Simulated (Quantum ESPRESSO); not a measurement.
# Li2O (Fm-3m): how pressure shifts the optical phonon

By how much does an optical zone-centre mode of Li2O (Fm-3m) shift under hydrostatic pressure?

Calculated with Quantum ESPRESSO 7.5; DFT LDA, scalar-relativistic, plane waves, GBRV ultrasoft pseudopotentials.

## Step 1: The relaxed structure

The structure is cubic, space group Fm-3m (No. 225). Conventional cell: a = 4.500 Å, b = 4.500 Å, c = 4.500 Å, α = 90.00°, β = 90.00°, γ = 90.00°. Nearest to Li lie 4 O at 1.95 Å. O has 8 Li at 1.95 Å nearest. Farther neighbours and most contacts between anions are not listed.

Structure file:

```
Li O
1.0
    -2.24979    0.00000    2.24979
     0.00000    2.24979    2.24979
    -2.24979    2.24979    0.00000
Li O
2 1
Direct
  0.75000 0.75000 0.75000
  0.25000 0.25000 0.25000
  0.00000 0.00000 0.00000
```

This is the cell after its relaxation at this level of theory, not the database cell from which that began.

## Step 2: Runs at several volumes

The relaxed cell is scaled uniformly; in this structure symmetry fixes all atoms, so nothing has to be relaxed anew. Each volume gets a ground state and a response at Γ. The mode followed is the highest one without the macroscopic field, of symmetry T2g; longitudinal polar modes lie higher. Cutoff 55 Ry, k mesh 8×8×8.

From the response at V/V₀ = 0.94:

What it wrote:

```text
[banners, grids, parts of the stress and lines that vanish by symmetry left out]
Program PHONON v.7.5
     Reading xml data from directory:

[...]
Exchange-correlation= PZ
                           (   1   1   0   0   0   0   0)
[...]
kinetic-energy cut-off    =      55.0000  Ry
     charge density cut-off    =     440.0000  Ry
     convergence threshold     =      1.0E-18
[...]
Exchange-correlation= PZ
                           (   1   1   0   0   0   0   0)
[...]
q = (   0.0000000   0.0000000   0.0000000 )
     49 Sym.Ops. (with q -> -q+G )
     G cutoff =  773.2533  (  22419 G-vectors)     FFT grid: ( 40, 40, 40)
     G cutoff =  386.6267  (   7823 G-vectors)  smooth grid: ( 27, 27, 27)
     number of k points=    29
[...]
Mode symmetry, O_h (m-3m)  point group:
[...]
Dielectric constant
[...]
End of electric fields calculation
          Dielectric constant in cartesian axis
          (       2.901782898       0.000000000      -0.000000000 )
          (       0.000000000       2.901782898       0.000000000 )
          (      -0.000000000       0.000000000       2.901782898 )
          Effective charges (d Force / dE) in cartesian axis without acoustic sum rule applied (asr)
           atom    1  Li    Mean Z*:        0.87675
      Ex  (        0.87675       -0.00000       -0.00000 )
      Ey  (       -0.00000        0.87675        0.00000 )
      Ez  (       -0.00000        0.00000        0.87675 )
           atom    2  Li    Mean Z*:        0.87675
      Ex  (        0.87675       -0.00000        0.00000 )
      Ey  (       -0.00000        0.87675        0.00000 )
      Ez  (        0.00000        0.00000        0.87675 )
           atom    3  O     Mean Z*:       -1.75455
      Ex  (       -1.75455       -0.00000       -0.00000 )
      Ey  (       -0.00000       -1.75455        0.00000 )
      Ez  (       -0.00000        0.00000       -1.75455 )
          Effective charges Sum: Mean:       -0.00105
[...]
Effective charges (d Force / dE) in cartesian axis with asr applied:
           atom    1  Li    Mean Z*:        0.87710
[...]
atom    2  Li    Mean Z*:        0.87710
[...]
atom    3  O     Mean Z*:       -1.75420
[...]
Representation #   1 modes #   1   2   3
[...]
End of self-consistent calculation
     Convergence has been achieved
     Representation #   2 modes #   4   5   6
[...]
End of self-consistent calculation
     Convergence has been achieved
     Representation #   3 modes #   7   8   9
[...]
End of self-consistent calculation
     Convergence has been achieved
[...]
Dielectric constant in cartesian axis
          (       2.901782898       0.000000000      -0.000000000 )
          (       0.000000000       2.901782898       0.000000000 )
          (      -0.000000000       0.000000000       2.901782898 )
          Effective charges (d Force / dE) in cartesian axis without acoustic sum rule applied (asr)
           atom    1  Li    Mean Z*:        0.87675
      Ex  (        0.87675       -0.00000       -0.00000 )
      Ey  (       -0.00000        0.87675        0.00000 )
      Ez  (       -0.00000        0.00000        0.87675 )
           atom    2  Li    Mean Z*:        0.87675
      Ex  (        0.87675       -0.00000        0.00000 )
      Ey  (       -0.00000        0.87675        0.00000 )
      Ez  (        0.00000        0.00000        0.87675 )
           atom    3  O     Mean Z*:       -1.75455
      Ex  (       -1.75455       -0.00000       -0.00000 )
      Ey  (       -0.00000       -1.75455        0.00000 )
      Ez  (       -0.00000        0.00000       -1.75455 )
          Effective charges Sum: Mean:       -0.00105
[...]
Effective charges (d Force / dE) in cartesian axis with asr applied:
           atom    1  Li    Mean Z*:        0.87710
[...]
atom    2  Li    Mean Z*:        0.87710
[...]
atom    3  O     Mean Z*:       -1.75420
[...]
q = (    0.000000000   0.000000000   0.000000000 )
[...]
freq (    1) =      -0.647998 [THz] =     -21.614874 [cm-1]
     freq (    2) =      -0.647998 [THz] =     -21.614874 [cm-1]
     freq (    3) =      -0.647998 [THz] =     -21.614874 [cm-1]
     freq (    4) =      16.057043 [THz] =     535.605297 [cm-1]
     freq (    5) =      16.057043 [THz] =     535.605297 [cm-1]
     freq (    6) =      16.057043 [THz] =     535.605297 [cm-1]
     freq (    7) =      18.026453 [THz] =     601.297745 [cm-1]
     freq (    8) =      18.026453 [THz] =     601.297745 [cm-1]
     freq (    9) =      18.026453 [THz] =     601.297745 [cm-1]
[...]
Mode symmetry, O_h (m-3m)  point group:
     freq (   1-   3) =        -21.6  [cm-1]   --> T_1u G_15  G_4- I
     freq (   4-   6) =        535.6  [cm-1]   --> T_1u G_15  G_4- I
     freq (   7-   9) =        601.3  [cm-1]   --> T_2g G_25' G_5+ R

   JOB DONE.
```

One volume, V/V₀ = 1, is held back as a test.

| V/V₀ | volume (Å³/atom) | pressure (GPa) | ω (cm⁻¹) |
| --- | --- | --- | --- |
| 0.94 | 7.136 | 6.44 | 601.30 |
| 0.97 | 7.364 | 2.91 | 580.33 |
| 1 | 7.592 | -0.13 | held back |
| 1.03 | 7.819 | -2.75 | 542.25 |
| 1.06 | 8.047 | -5.01 | 525.05 |

## Step 3: The fit

The mode Grüneisen parameter is γ = −d ln ω / d ln V.

| ln(V/V₀) | ln ω |
| --- | --- |
| -0.0619 | 6.3991 |
| -0.0305 | 6.3636 |
| 0.0296 | 6.2957 |
| 0.0583 | 6.2635 |

A straight line through these points has the slope -1.129, so γ = 1.13; at V/V₀ = 1 it predicts ω = exp(6.3292 + 0.0000) = 560.71 cm⁻¹.

A parabola of pressure against ln V through V/V₀ = 0.97, 1 and 1.03 gives the bulk modulus B = −dP/d ln V = 94 GPa at V₀. With ω₀ from the fitted line the pressure coefficient follows as dω/dP = γ ω₀ / B = 1.13 × 560.7 / 94 = 6.73 cm⁻¹/GPa.

## Step 4: The run that was held back

What it wrote:

```text
[banners, grids, parts of the stress and lines that vanish by symmetry left out]
[banner, memory and clock lines left out]
Program PHONON v.7.5

[...]
Exchange-correlation= PZ
                           (   1   1   0   0   0   0   0)
[...]
kinetic-energy cut-off    =      55.0000  Ry
     charge density cut-off    =     440.0000  Ry
     convergence threshold     =      1.0E-18
[...]
Exchange-correlation= PZ
                           (   1   1   0   0   0   0   0)
[...]
q = (   0.0000000   0.0000000   0.0000000 )
     49 Sym.Ops. (with q -> -q+G )
     G cutoff =  805.8172  (  23973 G-vectors)     FFT grid: ( 45, 45, 45)
     G cutoff =  402.9086  (   8393 G-vectors)  smooth grid: ( 30, 30, 30)
     number of k points=    29
[...]
Mode symmetry, O_h (m-3m)  point group:
[...]
Dielectric constant
[...]
End of electric fields calculation
          Dielectric constant in cartesian axis
          (       2.909703384       0.000000000       0.000000000 )
          (       0.000000000       2.909703384       0.000000000 )
          (       0.000000000      -0.000000000       2.909703384 )
          Effective charges (d Force / dE) in cartesian axis without acoustic sum rule applied (asr)
           atom    1  Li    Mean Z*:        0.88733
      Ex  (        0.88733        0.00000        0.00000 )
      Ey  (        0.00000        0.88733       -0.00000 )
      Ez  (        0.00000       -0.00000        0.88733 )
           atom    2  Li    Mean Z*:        0.88733
      Ex  (        0.88733        0.00000        0.00000 )
[...]
(       0.000000000      -0.000000000       2.909703384 )
          Effective charges (d Force / dE) in cartesian axis without acoustic sum rule applied (asr)
           atom    1  Li    Mean Z*:        0.88733
      Ex  (        0.88733        0.00000        0.00000 )
      Ey  (        0.00000        0.88733       -0.00000 )
      Ez  (        0.00000       -0.00000        0.88733 )
           atom    2  Li    Mean Z*:        0.88733
      Ex  (        0.88733        0.00000        0.00000 )
      Ey  (        0.00000        0.88733       -0.00000 )
      Ez  (        0.00000       -0.00000        0.88733 )
           atom    3  O     Mean Z*:       -1.77552
      Ex  (       -1.77552        0.00000       -0.00000 )
      Ey  (        0.00000       -1.77552       -0.00000 )
      Ez  (        0.00000        0.00000       -1.77552 )
          Effective charges Sum: Mean:       -0.00086
[...]
Effective charges (d Force / dE) in cartesian axis with asr applied:
           atom    1  Li    Mean Z*:        0.88762
[...]
atom    2  Li    Mean Z*:        0.88762
[...]
atom    3  O     Mean Z*:       -1.77524
[...]
q = (    0.000000000   0.000000000   0.000000000 )
[...]
freq (    1) =      -0.535613 [THz] =     -17.866136 [cm-1]
     freq (    2) =      -0.535613 [THz] =     -17.866136 [cm-1]
     freq (    3) =      -0.535613 [THz] =     -17.866136 [cm-1]
     freq (    4) =      14.383464 [THz] =     479.780712 [cm-1]
     freq (    5) =      14.383464 [THz] =     479.780712 [cm-1]
     freq (    6) =      14.383464 [THz] =     479.780712 [cm-1]
     freq (    7) =      16.813554 [THz] =     560.839791 [cm-1]
     freq (    8) =      16.813554 [THz] =     560.839791 [cm-1]
     freq (    9) =      16.813554 [THz] =     560.839791 [cm-1]
[...]
Mode symmetry, O_h (m-3m)  point group:
     freq (   1-   3) =        -17.9  [cm-1]   --> T_1u G_15  G_4- I
     freq (   4-   6) =        479.8  [cm-1]   --> T_1u G_15  G_4- I
     freq (   7-   9) =        560.8  [cm-1]   --> T_2g G_25' G_5+ R
```

It gives 560.84 cm⁻¹ against the predicted 560.71 cm⁻¹, a miss of 0.1 cm⁻¹.

## Step 5: Outcome

| Item | Value |
| --- | --- |
| mode Grüneisen parameter | 1.129 |
| bulk modulus | 94.1 GPa |
| pressure coefficient | 6.73 cm⁻¹/GPa |

In words: The highest optical mode of Li2O (Fm-3m) without the LO-TO term stiffens by 6.73 cm⁻¹ a GPa near the relaxed volume, with γ = 1.13. The power law meets all 5 runs within 0.03 %. Such a coefficient turns a measured shift of this mode into a hydrostatic stress; uniaxial or biaxial stress splits the mode and needs deformation potentials. The acoustic modes of the response miss zero by 18 cm⁻¹, a numerical error that can touch the optical modes as well. These are harmonic values at zero temperature for the structure held cubic, which a run at Γ can't show to be stable; the bulk modulus rests on three points.

Measured cost of this study's runs, whether or not they are used above (LDA, Li2O, 3 atoms, k-mesh 8×8×8, cutoff 55 Ry), all on 4 MPI ranks of Intel Xeon at 2.60GHz (Ice Lake), shared host:

| program | run | runs | wall time |
| --- | --- | --- | --- |
| Quantum ESPRESSO's pw.x | SCF | 5 | 3 to 3.9 s each |
| Quantum ESPRESSO's ph.x | phonons by linear response | 5 | 32 to 38 s each |

Each time is that of one step. Some steps read the files of earlier runs, which need not all be listed here.

[Host names and launcher messages were left out of these logs when they were recorded.]

[Logs are printed without paths, hosts, clocks, repeated set-up lines and the standing remarks that a program may print on its own settings, such as how far it seeks lower states.]

[Hosts, paths, dates, database ids (printed as entryN), source tags and the programs' standing remarks are cut or masked in the printed files.]
